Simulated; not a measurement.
## V_F in MgF2 (P4_2/mnm), charge −1

Wanted: the geometry of V_F at charge −1 in MgF2 (P4_2/mnm), and the states that it brings. We take a cell of 72 host atoms with 1 F taken out.

Program: an electronic-structure code. Level of theory: plane-wave PAW DFT, PBEsol; relaxation and single points of a defect supercell at fixed charge in a uniform background. Results are calculated unless marked as measured.

## 1. Starting point

The cell holds 71 atoms: 24 Mg and 47 F. Cell: a = 9.140 Å, b = 9.140 Å, c = 9.053 Å, α = 90.0°, β = 90.0°, γ = 90.0°. It derives from MgF2 (space group P4_2/mnm). Nearest the centre at fractional (0.402, 0.598, 0.500): Mg25 at 1.96 Å, Mg67 at 1.97 Å, Mg61 at 1.97 Å, F47 at 2.54 Å, F70 at 2.78 Å, F15 at 2.78 Å, F64 at 2.78 Å, F9 at 2.78 Å. The cell carries charge −1.

Known beforehand: the electronic dielectric constant, (2.03, 2.03, 2.06), and the static one, (5.73, 5.73, 4.84), from a response run on this crystal (DFPT, PBEsol) at that run's own cell.

The relaxed host is scaled by −1.5 % along all axes; the dielectric constants are those of the unstrained host.

The cell's shortest repeat is 9.1 Å.

## 2. Relaxing the atoms, PBEsol

Random displacements of about 0.05 Å break the site symmetry at the start, so that the relaxation can reach a distorted minimum if there is one. Forces are taken at one point at (¼, ¼, ¼). The cell holds 1 electron more than the neutral one, with a uniform background that keeps it neutral on the whole.

File qm1.relax/input.yaml:

```yaml
crystal:
  lattice:
    - [9.13955617, 0.0, 0.0]
    - [0.0, 9.13955617, 0.0]
    - [0.0, 0.0, 9.0530597]
  atoms:
    - { symbol: Mg, position: [0.25, 0.25, 0.16666667] }
    - { symbol: Mg, position: [0.0, 0.0, 0.0] }
    - { symbol: F, position: [0.34826869, 0.34826869, 0.0] }
    - { symbol: F, position: [0.40173131, 0.09826869, 0.16666667] }
    - { symbol: F, position: [0.15173131, 0.15173131, 0.0] }
    - { symbol: F, position: [0.09826869, 0.40173131, 0.16666667] }
    - { symbol: Mg, position: [0.25, 0.25, 0.5] }
    - { symbol: Mg, position: [0.0, 0.0, 0.33333333] }
    - { symbol: F, position: [0.34826869, 0.34826869, 0.33333333] }
    - { symbol: F, position: [0.40173131, 0.09826869, 0.5] }
    - { symbol: F, position: [0.15173131, 0.15173131, 0.33333333] }
    - { symbol: F, position: [0.09826869, 0.40173131, 0.5] }
    - { symbol: Mg, position: [0.25, 0.25, 0.83333333] }
    - { symbol: Mg, position: [0.0, 0.0, 0.66666667] }
    - { symbol: F, position: [0.34826869, 0.34826869, 0.66666667] }
    - { symbol: F, position: [0.40173131, 0.09826869, 0.83333333] }
    - { symbol: F, position: [0.15173131, 0.15173131, 0.66666667] }
    - { symbol: F, position: [0.09826869, 0.40173131, 0.83333333] }
    - { symbol: Mg, position: [0.25, 0.75, 0.16666667] }
    - { symbol: Mg, position: [0.0, 0.5, 0.0] }
    - { symbol: F, position: [0.34826869, 0.84826869, 0.0] }
    - { symbol: F, position: [0.40173131, 0.59826869, 0.16666667] }
    - { symbol: F, position: [0.15173131, 0.65173131, 0.0] }
    - { symbol: F, position: [0.09826869, 0.90173131, 0.16666667] }
    - { symbol: Mg, position: [0.25, 0.75, 0.5] }
    - { symbol: Mg, position: [0.0, 0.5, 0.33333333] }
    - { symbol: F, position: [0.34826869, 0.84826869, 0.33333333] }
    - { symbol: F, position: [0.15173131, 0.65173131, 0.33333333] }
    - { symbol: F, position: [0.09826869, 0.90173131, 0.5] }
    - { symbol: Mg, position: [0.25, 0.75, 0.83333333] }
    - { symbol: Mg, position: [0.0, 0.5, 0.66666667] }
    - { symbol: F, position: [0.34826869, 0.84826869, 0.66666667] }
    - { symbol: F, position: [0.40173131, 0.59826869, 0.83333333] }
    - { symbol: F, position: [0.15173131, 0.65173131, 0.66666667] }
    - { symbol: F, position: [0.09826869, 0.90173131, 0.83333333] }
    - { symbol: Mg, position: [0.75, 0.25, 0.16666667] }
    - { symbol: Mg, position: [0.5, 0.0, 0.0] }
    - { symbol: F, position: [0.84826869, 0.34826869, 0.0] }
    - { symbol: F, position: [0.90173131, 0.09826869, 0.16666667] }
    - { symbol: F, position: [0.65173131, 0.15173131, 0.0] }
    - { symbol: F, position: [0.59826869, 0.40173131, 0.16666667] }
    - { symbol: Mg, position: [0.75, 0.25, 0.5] }
    - { symbol: Mg, position: [0.5, 0.0, 0.33333333] }
    - { symbol: F, position: [0.84826869, 0.34826869, 0.33333333] }
    - { symbol: F, position: [0.90173131, 0.09826869, 0.5] }
    - { symbol: F, position: [0.65173131, 0.15173131, 0.33333333] }
    - { symbol: F, position: [0.59826869, 0.40173131, 0.5] }
    - { symbol: Mg, position: [0.75, 0.25, 0.83333333] }
    - { symbol: Mg, position: [0.5, 0.0, 0.66666667] }
    - { symbol: F, position: [0.84826869, 0.34826869, 0.66666667] }
    - { symbol: F, position: [0.90173131, 0.09826869, 0.83333333] }
    - { symbol: F, position: [0.65173131, 0.15173131, 0.66666667] }
    - { symbol: F, position: [0.59826869, 0.40173131, 0.83333333] }
    - { symbol: Mg, position: [0.75, 0.75, 0.16666667] }
    - { symbol: Mg, position: [0.5, 0.5, 0.0] }
    - { symbol: F, position: [0.84826869, 0.84826869, 0.0] }
    - { symbol: F, position: [0.90173131, 0.59826869, 0.16666667] }
    - { symbol: F, position: [0.65173131, 0.65173131, 0.0] }
    - { symbol: F, position: [0.59826869, 0.90173131, 0.16666667] }
    - { symbol: Mg, position: [0.75, 0.75, 0.5] }
    - { symbol: Mg, position: [0.5, 0.5, 0.33333333] }
    - { symbol: F, position: [0.84826869, 0.84826869, 0.33333333] }
    - { symbol: F, position: [0.90173131, 0.59826869, 0.5] }
    - { symbol: F, position: [0.65173131, 0.65173131, 0.33333333] }
    - { symbol: F, position: [0.59826869, 0.90173131, 0.5] }
    - { symbol: Mg, position: [0.75, 0.75, 0.83333333] }
    - { symbol: Mg, position: [0.5, 0.5, 0.66666667] }
    - { symbol: F, position: [0.84826869, 0.84826869, 0.66666667] }
    - { symbol: F, position: [0.90173131, 0.59826869, 0.83333333] }
    - { symbol: F, position: [0.65173131, 0.65173131, 0.66666667] }
    - { symbol: F, position: [0.59826869, 0.90173131, 0.83333333] }
  host:
    repeats: [2, 2, 3]
    atoms:
      - { symbol: Mg, position: [0.5, 0.5, 0.5] }
      - { symbol: Mg, position: [0.0, 0.0, 0.0] }
      - { symbol: F, position: [0.69653738, 0.69653738, 0.0] }
      - { symbol: F, position: [0.80346262, 0.19653738, 0.5] }
      - { symbol: F, position: [0.30346262, 0.30346262, 0.0] }
      - { symbol: F, position: [0.19653738, 0.80346262, 0.5] }
total_charge: -1
basis:
  ecutwfc: 420
  xc_grid: 2
hamiltonian:
  xc: pbesol
  pseudopotentials: { kind: paw, paw: { folder: soft_1 }, xc_functional: pbe }
kpoints:
  mp_grid: { grid: [1, 1, 1], shift: [0.25, 0.25, 0.25] }
scf:
  occupations: { method: fixed }
  max_iter: 80
output:
  forces: true
  charged_corrections:
    epsilon: [2.03, 2.03, 2.06]
    static_epsilon: [5.73, 5.73, 4.84]
    defect_position: [0.401731, 0.598269, 0.5]
relax:
  f_tol: 0.02
  max_steps: 80
  random_displacement: { amplitude: 0.05, seed: 8891 }
checkpoint:
  write: "../qm1.relax.run"
  compress: false
  write_wavefunctions: true
  write_every: 100000
```

On the command line:

```bash
$ dft run input.yaml --threads 4 --pin off --max-ram 7536MiB --backend cpu --events-out ev --progress --plain --runs-dir out
```

Numbers of over 12 decimals in the logs are rounded to 6 here.

What it wrote:

```text
[... repeated set-up lines and file paths are left out, and long positions are rounded to six places ...]
Engine: dft, x86_64-unknown-linux-gnu
Pseudopotentials: kind: paw
Pseudopotential: Mg, paw, valence charge 10, recommended cutoff 420 eV (normal), soft_1/Mg.paw
Pseudopotential: F, paw, valence charge 7, recommended cutoff 420 eV (normal), soft_1/F.paw
Functional definition: PBEsol
  exchange = pbesol_x
  correlation = pbesol_c
Crystal: 71 atoms, lattice volume = 756.216 Å³
Basis set: ecut = 420 eV, 14787 PW (Γ), exchange–correlation on 128×128×128 points (8 copies of the dense FFT grid, shifted against one another)
Bands: 356, of which v1, the nominal top of the filled ones, is band 285 counted from 1 (284 counted from 0)
Symmetry: 1 space group operations
k-points: 1
Non-local potential: Mg, projectors of the file, l = 0: 3, l = 1: 2, l = 2: 1
Non-local potential: F, projectors of the file, l = 0: 2, l = 1: 2, l = 2: 1
PAW form: soft (Blöchl's): semilocal exchange-correlation on the pseudo side does not see the compensation charge
PAW frozen core: Mg, regenerated for the run's functional, and the local potential with it (the file was generated under x = pbe(κ = 0.804, μ = 0.219515), c = pbe(β = 0.066725))
PAW frozen core: F, regenerated for the run's functional, and the local potential with it (the file was generated under x = pbe(κ = 0.804, μ = 0.219515), c = pbe(β = 0.066725))
PAW one-centre angular grid: Mg, 110 points (default); XC on 64 Gauss nodes
PAW one-centre angular grid: F, 110 points (default); XC on 64 Gauss nodes
Initial density: superposition of atomic densities (chi_scale 0.1, normalization cell, long waves kept (reshape's long-wave potential 0.40 eV rms))
Initial wavefunctions: pseudopotential atomic-orbital guess
Functional: x = pbesol(κ = 0.804, μ = 0.123457), c = pbesol(β = 0.046)
SCF iter   1: F=—  HF=-83642.839109 eV  |F-HF|=—  |Δ(HF+E_count)|=         —  Δρ=1.18e-1  dr2=7.74e1  ethr=3.10e-3  ⟨swp⟩=4.0  Hψ=1058  notcnv=0  defer=68
preconditioner: auto → Resta (q_TF=auto, 2.603 Å⁻¹)  ε∞=3.0  [insulator: Δε(μ)=3.295 eV  Ē_g=18.637 eV  n_scr=250 (ndim 8)  ℏωp=26.3 eV  f_vac=0.002  ε∞_Penn≈3.0]
SCF iter   2: F=—  HF=-83619.486967 eV  |F-HF|=—  |Δ(HF+E_count)|=    2.34e1  Δρ=4.75e-2  dr2=1.63e1  ethr=3.10e-3  ⟨swp⟩=3.0  Hψ=651  notcnv=0  defer=68
SCF iter   3: F=—  HF=-83616.188362 eV  |F-HF|=—  |Δ(HF+E_count)|=    3.30e0  Δρ=1.83e-2  dr2=2.88e0  ethr=2.86e-3  ⟨swp⟩=3.0  Hψ=645  notcnv=0  defer=67
SCF iter   4: F=—  HF=-83615.495910 eV  |F-HF|=—  |Δ(HF+E_count)|=   6.92e-1  Δρ=4.15e-3  dr2=1.92e-1  ethr=5.05e-4  ⟨swp⟩=2.0  Hψ=520  notcnv=0  defer=67
SCF iter   5: F=—  HF=-83615.487191 eV  |F-HF|=—  |Δ(HF+E_count)|=   8.72e-3  Δρ=1.41e-3  dr2=2.78e-2  ethr=3.37e-5  ⟨swp⟩=4.0  Hψ=689  notcnv=0  defer=69
SCF iter   6: F=—  HF=-83615.487793 eV  |F-HF|=—  |Δ(HF+E_count)|=   6.02e-4  Δρ=6.39e-4  dr2=2.28e-3  ethr=4.87e-6  ⟨swp⟩=3.0  Hψ=580  notcnv=0  defer=69
SCF iter   7: F=—  HF=-83615.491991 eV  |F-HF|=—  |Δ(HF+E_count)|=   4.20e-3  Δρ=4.41e-4  dr2=7.96e-4  ethr=4.00e-7  ⟨swp⟩=2.0  Hψ=480  notcnv=0  defer=69
SCF iter   8: F=—  HF=-83615.491829 eV  |F-HF|=—  |Δ(HF+E_count)|=   1.62e-4  Δρ=6.72e-5  dr2=2.43e-5  ethr=1.40e-7  ⟨swp⟩=2.0  Hψ=478  notcnv=0  defer=69
SCF iter   9: F=-83615.491867 eV  HF=-83615.491868 eV  |F-HF|=5.73e-7  |Δ(HF+E_count)|=   3.89e-5  Δρ=1.56e-5  dr2=2.29e-6  ethr=1.75e-9  ⟨swp⟩=4.0  Hψ=1041  notcnv=0
SCF 1 converged in 9 iterations: F = -83615.491867 eV  dr2 = 2.29e-6
  greatest PAW one-centre occupation: 1.000 electrons in one spin orbital (limit 2), on the Mg atom at site 19 (counted from 0), in its partial waves of l = 0
relax step   1: F+E_penalty+E_count = -83615.49186723 eV  Δ(F+E_penalty+E_count) = +0.000e0 eV  max|allowed force component| = 1.389e0 eV/Å  Δτ_max = 0.0000 Å  (9 SCF iters, dr2 threshold 1.00e-5 eV, accepted)
[... the SCF cycles and remarks between the steps are left out from here to the last step ...]
relax step   2: F+E_penalty+E_count = -83616.33997848 eV  Δ(F+E_penalty+E_count) = -8.481e-1 eV  max|allowed force component| = 1.132e0 eV/Å  Δτ_max = 0.0766 Å  (5 SCF iters, dr2 threshold 1.00e-4 eV, accepted)
relax step   3: F+E_penalty+E_count = -83617.17522588 eV  Δ(F+E_penalty+E_count) = -8.352e-1 eV  max|allowed force component| = 2.337e-1 eV/Å  Δτ_max = 0.1980 Å  (6 SCF iters, dr2 threshold 8.00e-5 eV, accepted)
relax step   4: F+E_penalty+E_count = -83617.21401403 eV  Δ(F+E_penalty+E_count) = -3.879e-2 eV  max|allowed force component| = 6.615e-2 eV/Å  Δτ_max = 0.0291 Å  (6 SCF iters, dr2 threshold 3.41e-6 eV, accepted)
relax step   5: F+E_penalty+E_count = -83617.21909004 eV  Δ(F+E_penalty+E_count) = -5.076e-3 eV  max|allowed force component| = 2.438e-2 eV/Å  Δτ_max = 0.0128 Å  (6 SCF iters, accepted)
SCF iter   1: F=—  HF=-83617.218727 eV  |F-HF|=—  |Δ(HF+E_count)|=         —  Δρ=6.61e-4  dr2=1.44e-3  ethr=2.49e-6  ⟨swp⟩=5.0  Hψ=862  notcnv=0  defer=69
SCF iter   2: F=—  HF=-83617.218509 eV  |F-HF|=—  |Δ(HF+E_count)|=   2.18e-4  Δρ=3.42e-4  dr2=3.90e-4  ethr=2.53e-7  ⟨swp⟩=2.0  Hψ=441  notcnv=0  defer=69
SCF iter   3: F=—  HF=-83617.218465 eV  |F-HF|=—  |Δ(HF+E_count)|=   4.43e-5  Δρ=4.25e-5  dr2=7.59e-6  ethr=6.84e-8  ⟨swp⟩=2.0  Hψ=553  notcnv=0  defer=64
SCF iter   4: F=—  HF=-83617.220013 eV  |F-HF|=—  |Δ(HF+E_count)|=   1.55e-3  Δρ=1.93e-5  dr2=1.40e-6  ethr=1.33e-9  ⟨swp⟩=2.0  Hψ=551  notcnv=0  defer=64
SCF iter   5: F=—  HF=-83617.220013 eV  |F-HF|=—  |Δ(HF+E_count)|=   3.99e-8  Δρ=7.08e-6  dr2=2.01e-7  ethr=2.46e-10  ⟨swp⟩=2.0  Hψ=435  notcnv=0  defer=64
SCF iter   6: F=-83617.220013 eV  HF=-83617.220013 eV  |F-HF|=6.97e-9  |Δ(HF+E_count)|=   1.19e-8  Δρ=1.94e-6  dr2=1.54e-8  ethr=1.75e-11  ⟨swp⟩=4.0  Hψ=1189  notcnv=0
SCF 6 converged in 6 iterations: F = -83617.220013 eV  dr2 = 1.54e-8
relax step   6: F+E_penalty+E_count = -83617.22001257 eV  Δ(F+E_penalty+E_count) = -9.225e-4 eV  max|allowed force component| = 8.478e-3 eV/Å  Δτ_max = 0.0059 Å  (6 SCF iters, accepted)
NSCF: frozen V_eff on 1 k-points
the band table was solved once a step of the walk had ended and its energy, with any forces and stress, was formed, with the checks that follow a solve (1483 applications of the Hamiltonian). They found nothing against the state; [...]
SCF converged after 6 iterations
Free energy (F): -83617.220013 eV
Harris-Foulkes:  -83617.220013 eV  (|F-HF|=6.97e-9)
Internal energy: -83617.220013 eV  (E = F + TS)
E sigma→0 (E₀):  -83617.220013 eV
Fermi energy:    8.158771 eV
--- Per-component energies (eV) ---
  E_band       = -9653.686861
  E_kinetic    = 11087.776270
  E_local      = -65201.011417  (includes V_loc(G=0)·N_el)
  E_nonlocal   = 8807.842420
  E_hartree    = 22785.420084
  E_xc         = -4247.732842
  E_vxc        = -5487.569292  (∫ρ·V_xc dr)
  E_paw        = -16275.479069  (= ΣΔE_a)
  E_vpaw       = -4431.586189  (= ΣTr[D̂ρ^β])
  E_aug_tail   = 0.023950  (compensation charges beyond the density's cutoff)
  E_ewald      = -40577.466910
  E_core_change = 3.407501  (= ΣΔE_core)
  E_smearing   = -0.000000  (= −TS)
  E_closure    = 0.000000  (closes the sum)
  E_deformation_potential = -13.308268  (in the stress; not in F)
  Σ components = -83617.220013   (vs F -83617.220013, Δ=0.00e0)
--- Forces (eV/Å), atoms counted from 1 ---
  atom   1  Mg     0.00512447    -0.00416396     0.00494921
  atom   2  Mg     0.00380527     0.00356700    -0.00177792
  [... 6 atoms left out ...]
  atom   9  F      0.00211495     0.00312229    -0.00151361
  [... 5 atoms left out ...]
  atom  15  F      0.00242320     0.00188209     0.00088460
  [... 9 atoms left out ...]
  atom  25  Mg     0.00388588    -0.00252410     0.00347665
  [... 2 atoms left out ...]
  atom  28  F     -0.00296623     0.00017406     0.00129140
  [... 3 atoms left out ...]
  atom  32  F     -0.00484878    -0.00007651    -0.00502314
  [... 1 atom left out ...]
  atom  34  F     -0.00121511     0.00133290    -0.00483858
  [... 12 atoms left out ...]
  atom  47  F     -0.00305632     0.00494889     0.00101380
  [... 13 atoms left out ...]
  atom  61  Mg     0.00182407    -0.00235154     0.00578355
  [... 5 atoms left out ...]
  atom  67  Mg     0.00061666    -0.00301763    -0.00672335
  [... 2 atoms left out ...]
  atom  70  F     -0.00213173    -0.00065177    -0.00168495
  [... 1 atom left out ...]
  max |Σ_I F_I| component: 5.65e-5 eV/Å
--- Charged-cell corrections in eV (Makov–Payne, q = -1.000 e, ε = [5.730, 5.730, 4.840]) ---
  F (periodic)     = -83617.220013  (uncorrected; the corrections below are reported, never added to it)
  E_corr1          = +0.413170  (monopole, q²α_M/2ε̄L, of the cell on which ε is isotropic)
  F Makov-Payne    = -83616.806842  (F + E_corr1; no measured alignment; for a localised charge, not one spread in a band: unchecked)
  no potential alignment in this run, which stands beside a crystal: run the host's input off dft write-host-input, and read the two finished runs by dft place-levels (neither reads a slab, a wire or a sheet, whose cell leaves a vacuum)
--- Band table (eV) ---
  k-point 0: bands = ["-67.8626", "-67.8624", "-67.8446", "-67.8432", [... 348 left out ...] "18.4518", "18.4619", "18.4935", "18.5418"]
--- Relaxed structure (6 steps of the walk, 6 accepted, 0 SCFs on fresh bases) ---
  F+E_penalty+E_count = -83617.22001257 eV   max|allowed force component| = 8.478e-3 eV/Å
  atoms:
    - { symbol: Mg, position: [0.249898, 0.248994, 0.165758] }
    - { symbol: Mg, position: [-0.003100, 0.002753, -0.000641] }
    [... 6 atoms left out ...]
    - { symbol: F, position: [0.349867, 0.344183, 0.328500] }
    [... 5 atoms left out ...]
    - { symbol: F, position: [0.349727, 0.344303, 0.670249] }
    [... 9 atoms left out ...]
    - { symbol: Mg, position: [0.272504, 0.727266, 0.499332] }
    [... 2 atoms left out ...]
    - { symbol: F, position: [0.145416, 0.654056, 0.328599] }
    [... 3 atoms left out ...]
    - { symbol: F, position: [0.345733, 0.854459, 0.670118] }
    [... 1 atom left out ...]
    - { symbol: F, position: [0.145607, 0.653937, 0.670263] }
    [... 12 atoms left out ...]
    - { symbol: F, position: [0.600225, 0.399143, 0.499372] }
    [... 13 atoms left out ...]
    - { symbol: Mg, position: [0.487671, 0.512120, 0.343208] }
    [... 5 atoms left out ...]
    - { symbol: Mg, position: [0.487603, 0.512167, 0.655461] }
    [... 2 atoms left out ...]
    - { symbol: F, position: [0.655704, 0.649715, 0.670132] }
    [... 1 atom left out ...]
```

Wall time 50 s (4 threads of Intel Xeon Platinum 8223CL at 3.00GHz (Skylake/Cascade Lake), shared host); peak memory 1.8 GiB.

The steps of the relaxation:

| step | energy less that of the first step (eV) | largest force component (eV/Å) |
| --- | --- | --- |
| 1 | 0.0000 | 1.3895 |
| 2 | -0.8481 | 1.1315 |
| 3 | -1.6834 | 0.2337 |
| 4 | -1.7221 | 0.0662 |
| 5 | -1.7272 | 0.0244 |
| 6 | -1.7281 | 0.0085 |

The atoms that moved most (Å, from the sites as typed, ahead of the random displacement, the mean shift of all atoms taken out):

| atom | dx | dy | dz | length |
| --- | --- | --- | --- | --- |
| Mg25 | 0.207 | -0.207 | 0.000 | 0.292 |
| Mg67 | -0.112 | 0.112 | -0.095 | 0.185 |
| Mg61 | -0.112 | 0.112 | 0.095 | 0.185 |
| F29 | 0.053 | -0.056 | 0.001 | 0.077 |
| F27 | -0.025 | 0.059 | -0.037 | 0.073 |
| F32 | -0.022 | 0.058 | 0.037 | 0.072 |
| F28 | -0.057 | 0.022 | -0.037 | 0.071 |
| F34 | -0.055 | 0.021 | 0.039 | 0.070 |

The largest force component ends at 0.0085 eV/Å, within the tolerance of 0.02 eV/Å. The energy fell by 1.73 eV, counted from the randomly displaced start.

The atoms nearest to the centre after the run:

| atom | distance (Å) |
| --- | --- |
| Mg25 | 1.669 |
| Mg67 | 1.793 |
| Mg61 | 1.803 |
| F47 | 2.570 |
| F70 | 2.825 |
| F15 | 2.827 |
| F64 | 2.833 |
| F9 | 2.833 |
| F34 | 2.849 |
| F32 | 2.849 |
| F28 | 2.856 |
| F27 | 2.856 |

[end of part 1 of 2]

[Logs are printed without paths, hosts, clocks, repeated set-up lines and the standing remarks that a program may print on its own settings, such as how far it seeks lower states.]

[Hosts, paths, dates, database ids (printed as entryN), source tags and the programs' standing remarks are cut or masked in the printed files.]

[A defect's name tells the site on which it was built; relaxed atoms can leave that site.]

[For some hosts the program warned that the k-mesh of the response run may be too coarse for force constants and the static dielectric constant; such warnings are not shown here.]
